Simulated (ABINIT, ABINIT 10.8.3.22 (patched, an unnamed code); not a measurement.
# A GW chain in ABINIT: Ba2H3I (P-3m1)

How does a plane-wave GW calculation on Ba2H3I (P-3m1) run from the first input to the gap?

Calculated with ABINIT 10.8.3.22 (patched build); LDA and many-body steps on it, plane waves.

## Step 1: The structure

It takes space group P-3m1 (No. 164, trigonal). Conventional cell: a = 4.536 Å, b = 4.536 Å, c = 8.120 Å, α = 90.00°, β = 90.00°, γ = 120.00°. Nearest to Ba lie 7 H at 2.64 to 3.02 Å and 3 I at 3.66 Å. H has 4 Ba at 2.64 to 2.67 Å nearest. H has 6 H at 2.87 Å and 6 Ba at 3.02 Å nearest. Nearest to I lie 6 Ba at 3.66 Å. Farther neighbours and most contacts between anions are not listed.

The cell and positions are those that the Materials Project relaxed with its own functionals (PBE, PBE+U or r2SCAN), kept fixed. Spin-orbit coupling is left out unless a step names it.

## Step 2: Ground state

This step: ABINIT 10.8.3.22 (patched build); DFT, LDA, plane waves, norm-conserving pseudopotentials.

The ground-state density comes first.

Contents of run.abi:

```
acell 3*1.0 Angstrom
rprim 
  4.536403231722 0.000000000020 0.000000000000
  -2.268201615878 3.928640440471 0.000000000000
  0.000000000000 0.000000000000 8.119554120000
ntypat 3
znucl 56 1 53
natom 6
typat 1 1 2 2 2 3
xred 
  0.666666666667 0.333333333333 0.684719380000
  0.333333333333 0.666666666667 0.315280620000
  0.666666666667 0.333333333333 0.356100520000
  0.333333333333 0.666666666667 0.643899480000
  0.000000000000 0.000000000000 0.500000000000
  0.000000000000 0.000000000000 0.000000000000
pp_dirpath "pseudos"
pseudos "Ba.upf, H.upf, I.upf"
ecut 31
ngkpt 6 6 4
nshiftk 1
shiftk 0 0 0
kptopt 1
chksymbreak 0
nband 22
occopt 1
tolvrs 1e-10
nstep 60
prtwf 0
optforces 0
optstress 0
indata_prefix "in"
outdata_prefix "out"
tmpdata_prefix "tmp"
```

Run with:

```bash
$ abinit run.abi > log
```

Numbers of over 12 decimals in the logs are rounded to 6 here.

The log of the run:

```text
.Version 10.8.3.22 of ABINIT. v10.8.2 released Aug 2026.

 Symmetries : space group P-3 m 1 (#164); Bravais hP (primitive hexag.)
================================================================================
 Values of the parameters that define the memory need of the present run
     intxc =       0    ionmov =       0      iscf =       7    lmnmax =       6
     lnmax =       6     mgfft =      80  mpssoang =       3    mqgrid =    3846
     natom =       6  nloc_mem =       1    nspden =       1   nspinor =       1
    nsppol =       1      nsym =      12    n1xccc =    2501    ntypat =       3
    occopt =       1   xclevel =       1
-    mband =          22        mffmem =           1         mkmem =          24
       mpw =        8069          nfft =      162000          nkpt =          24
================================================================================
  Rough estimation (10% accuracy) of disk space for files :
================================================================================

--------------------------------------------------------------------------------
------------- Echo of variables that govern the present computation ------------
--------------------------------------------------------------------------------
 -outvars: echo values of preprocessed input variables --------
            acell      1.8897261259E+00  1.8897261259E+00  1.8897261259E+00 Bohr

      chksymbreak           0
             ecut      3.10000000E+01 Hartree
-          fftalg         112

              ixc       -1012
              kpt      0.00000000E+00  0.00000000E+00  0.00000000E+00
                       1.66666667E-01  0.00000000E+00  0.00000000E+00
                       3.33333333E-01  0.00000000E+00  0.00000000E+00
                       5.00000000E-01  0.00000000E+00  0.00000000E+00
                       1.66666667E-01  1.66666667E-01  0.00000000E+00
                       3.33333333E-01  1.66666667E-01  0.00000000E+00
                       3.33333333E-01  3.33333333E-01  0.00000000E+00
                       0.00000000E+00  0.00000000E+00  2.50000000E-01
                       1.66666667E-01  0.00000000E+00  2.50000000E-01
   [... 13 further rows ...]
                       3.33333333E-01  1.66666667E-01  5.00000000E-01
                       3.33333333E-01  3.33333333E-01  5.00000000E-01
         kptrlatt        6    0    0      0    6    0      0    0    4
          kptrlen      5.14353582E+01
P           mkmem          24
            natom           6
            nband          22
            ngfft          45      45      80
             nkpt          24
            nstep          60
             nsym          12
           ntypat           3
              occ      2.000000  2.000000  2.000000  2.000000  2.000000  2.000000
                       2.000000  2.000000  2.000000  2.000000  2.000000  2.000000
                       2.000000  2.000000  2.000000  0.000000  0.000000  0.000000
                       0.000000  0.000000  0.000000  0.000000
        optforces           0
        optstress           0
            prtwf           0
            rprim      4.5364032317E+00  2.0000000000E-11  0.0000000000E+00
[...]
spgroup         164

           tolvrs      1.00000000E-10

             xred      6.6666666667E-01  3.3333333333E-01  6.8471938000E-01
[...]
znucl       56.00000    1.00000   53.00000

================================================================================

 chkinp: Checking input parameters for consistency.

================================================================================
== DATASET  1 ==================================================================
-   mpi_nproc: 1, omp_nthreads: -1 (-1 if OMP is not activated)

--- !DatasetInfo
iteration_state: {dtset: 1, }
dimensions: {natom: 6, nkpt: 24, mband: 22, nsppol: 1, nspinor: 1, nspden: 1, mpw: 8069, }
cutoff_energies: {ecut:  31.0, pawecutdg:  -1.0, }
electrons: {nelect:   3.00000000E+01, charge:   0.00000000E+00, occopt:   1.00000000E+00, tsmear:   1.00000000E-02, }

 Real(R)+Recip(G) space primitive vectors, cartesian coordinates (Bohr,Bohr^-1):
 R(1)=  8.5725597  0.0000000  0.0000000  G(1)=  0.1166513  0.0673486  0.0000000
 R(2)= -4.2862799  7.4240545  0.0000000  G(2)=  0.0000000  0.1346973  0.0000000
 R(3)=  0.0000000  0.0000000 15.3437336  G(3)=  0.0000000  0.0000000  0.0651732
 Unit cell volume ucvol=  9.7652354E+02 bohr^3
 Angles (23,13,12)=  9.00000000E+01  9.00000000E+01  1.20000000E+02 degrees

 getcut: wavevector=  0.0000  0.0000  0.0000  ngfft=  45  45  80
         ecut(hartree)=     31.000   => boxcut(ratio)=   2.04784

--- Pseudopotential description ------------------------------------------------
- Ba Generated using ONCVPSP code by D. R. Hamann
- 56.00000  10.00000  180309                  znucl, zion, pspdat
12 -1012 2 -1 1912                            pspcod,pspxc,lmax,lloc,mmax
     nproj     2     2     2
  pspatm : epsatm=   25.95172157
         --- l  ekb(1:nproj) -->
[...]
pspatm: atomic psp has been read  and splines computed

- H Generated using ONCVPSP code by D. R. Hamann
-  1.00000   1.00000  180309                  znucl, zion, pspdat
12 -1012 1 -1 1180                            pspcod,pspxc,lmax,lloc,mmax
     nproj     2     1     0
  pspatm : epsatm=    0.35439867
         --- l  ekb(1:nproj) -->
[...]
1   -0.275071
 pspatm: atomic psp has been read  and splines computed

- I Generated using ONCVPSP code by D. R. Hamann
- 53.00000   7.00000  180309                  znucl, zion, pspdat
12 -1012 2 -1 1182                            pspcod,pspxc,lmax,lloc,mmax
     nproj     2     2     2
  pspatm : epsatm=   17.18700033
         --- l  ekb(1:nproj) -->
[...]
pspatm: atomic psp has been read  and splines computed

   2.10460918E+03                                ecore*ucvol(ha*bohr**3)
--------------------------------------------------------------------------------

_setup2: Arith. and geom. avg. npw (full set) are    8051.604    8051.595

================================================================================

--- !BeginCycle
iteration_state: {dtset: 1, }
solver: {iscf: 7, nstep: 60, nline: 4, wfoptalg: 0, }
tolerances: {tolvrs: 1.00E-10, }

     iter   Etot(hartree)      deltaE(h)  residm     vres2
 ETOT  1  -71.185125700155    -7.119E+01 2.349E-02 1.624E+03
 ETOT  2  -71.265646927391    -8.052E-02 1.308E-02 3.795E+02
 ETOT  3  -71.271478083621    -5.831E-03 1.477E-03 1.424E+02
 ETOT  4  -71.274728727487    -3.251E-03 1.841E-03 2.761E+00
 ETOT  5  -71.274797993463    -6.927E-05 1.591E-03 2.810E-02
 ETOT  6  -71.274799331124    -1.338E-06 6.821E-04 8.524E-04
 ETOT  7  -71.274799379821    -4.870E-08 3.701E-04 3.371E-05
 ETOT  8  -71.274799381408    -1.587E-09 4.268E-04 2.995E-06
 ETOT  9  -71.274799381545    -1.367E-10 1.516E-04 3.414E-08
 ETOT 10  -71.274799381550    -4.889E-12 2.227E-04 1.448E-09
 ETOT 11  -71.274799381550    -9.948E-14 6.855E-05 3.007E-11

 At SCF step   11       vres2   =  3.01E-11 < tolvrs=  1.00E-10 =>converged.

--- !ResultsGS
iteration_state: {dtset: 1, }
comment   : Summary of ground state results
lattice_vectors:
- [  8.5725597,   0.0000000,   0.0000000, ]
- [ -4.2862799,   7.4240545,   0.0000000, ]
- [  0.0000000,   0.0000000,  15.3437336, ]
lattice_lengths: [   8.57256,    8.57256,   15.34373, ]
lattice_angles: [ 90.000,  90.000, 120.000, ] # degrees, (23, 13, 12)
lattice_volume:   9.7652354E+02
convergence: {deltae: -9.948E-14, res2:  3.007E-11, residm:  6.855E-05, diffor:  0.000E+00, }
etotal    :  -7.12747994E+01
entropy   :   0.00000000E+00
fermie    :   1.44718785E-01
cartesian_stress_tensor: null
pressure_GPa: null
xred      :
- [  6.6667E-01,   3.3333E-01,   6.8472E-01, Ba]
- [  3.3333E-01,   6.6667E-01,   3.1528E-01, Ba]
- [  6.6667E-01,   3.3333E-01,   3.5610E-01,  H]
- [  3.3333E-01,   6.6667E-01,   6.4390E-01,  H]
- [  0.0000E+00,   0.0000E+00,   5.0000E-01,  H]
- [  0.0000E+00,   0.0000E+00,   0.0000E+00,  I]
cartesian_forces: null
force_length_stats: {min: null, max: null, mean: null, }

 Integrated electronic density in atomic spheres:
 ------------------------------------------------
 Atom  Sphere_radius  Integrated_density
[...]
================================================================================

 ----iterations are completed or convergence reached----

 Mean square residual over all n,k,spin=   78.467E-08; max=  68.549E-06
 reduced coordinates (array xred) for    6 atoms
[...]
0.333333333333      0.666666666667      0.315280620000
       0.666666666667      0.333333333333      0.356100520000
       0.333333333333      0.666666666667      0.643899480000
       0.000000000000      0.000000000000      0.500000000000
       0.000000000000      0.000000000000      0.000000000000
 rms dE/dt=  0.0000E+00; max dE/dt=  0.0000E+00; dE/dt below (all hartree)
    1       0.000000000000      0.000000000000      0.000000000000
    2       0.000000000000      0.000000000000      0.000000000000
    3       0.000000000000      0.000000000000      0.000000000000
    4       0.000000000000      0.000000000000      0.000000000000
    5       0.000000000000      0.000000000000      0.000000000000
    6       0.000000000000      0.000000000000      0.000000000000

 cartesian coordinates (angstrom) at end:
    1      2.268202     1.309547     5.559616
    2     -1.133e-11     2.619094     2.559938
    3      2.268202     1.309547     2.891377
    4     -1.133e-11     2.619094     5.228177
    5      0.000000     0.000000     4.059777
    6      0.000000     0.000000     0.000000
 length scales=  1.889726125908  1.889726125908  1.889726125908 bohr
              =  1.000000000000  1.000000000000  1.000000000000 angstroms
 prteigrs : about to open file out_EIG
 Fermi (or HOMO) energy (hartree) =   0.14472   Average Vxc (hartree)=  -0.32537
 Eigenvalues (hartree) for nkpt=  24  k points:
 kpt#   1, nband= 22, wtk=  0.00694, kpt=  0.0000  0.0000  0.0000 (reduced coord)
  -0.86664   -0.86348   -0.35862   -0.31490   -0.31484   -0.31484   -0.31385   -0.31023
  -0.31023    0.00411    0.00928    0.05698    0.05698    0.06281    0.14282    0.23366
   0.23654    0.23654    0.24004    0.24004    0.28391    0.28391
 prteigrs : prtvol=0 or 1, do not print more k-points.

--- !EnergyTerms
iteration_state     : {dtset: 1, }
comment             : Components of total free energy in Hartree
kinetic             :  1.76743788258145E+01
hartree             :  8.61798403951088E+00
xc                  : -1.82982059753084E+01
Ewald energy        : -5.40618829621519E+01
psp_core            :  2.15520578579775E+00
local_psp           : -3.61239537874363E+01
non_local_psp       :  8.76167469222377E+00
total_energy        : -7.12747993815497E+01
total_energy_eV     : -1.93948609557616E+03
band_energy         : -7.40414733898749E+00

== END DATASET(S) ==============================================================
================================================================================

 -outvars: echo values of variables after computation  --------
           etotal     -7.1274799382E+01
            nband          22
             nkpt          24
          spgroup         164
 [... the other variables as echoed above ...]

 Calculation completed.
```

The job ended after 2.7 min (1 MPI rank of Arm Neoverse V1, shared host; peak memory 0.15 GiB).

This step gave:

| Item | Value |
| --- | --- |
| total energy | -1939.4861 eV |
| gap | 1.962 eV |
| k of the valence top | 0, 0, 0.5 |
| k of the conduction bottom | 0.5, 0, 0.5 |
| least direct gap | 2.324 eV |

The gap is indirect, with the least direct gap 0.36 eV higher.

(Part 1 of 3 ends here.)

[Paths, hosts, dates, memory and timing lines, banners, echoed tables and standing remarks are left out of the program output.]

[Logs are printed without paths, hosts, clocks, repeated set-up lines and the standing remarks that a program may print on its own settings, such as how far it seeks lower states.]

[Runs of the session that timed out or met a known fault of the program may be left out.]

[Hosts, paths, dates, database ids (printed as entryN), source tags and the programs' standing remarks are cut or masked in the printed files.]

[G0W0 gaps are taken among the corrected bands and points alone; a level outside them can change the order at an edge.]

[Where the unnamed code stands beside ABINIT at settings called matched, ABINIT's density can come from a denser mesh and the files from another edition; pairs whose starting gaps differed by over 0.03 eV were left out, so agreement reads better than it is.]
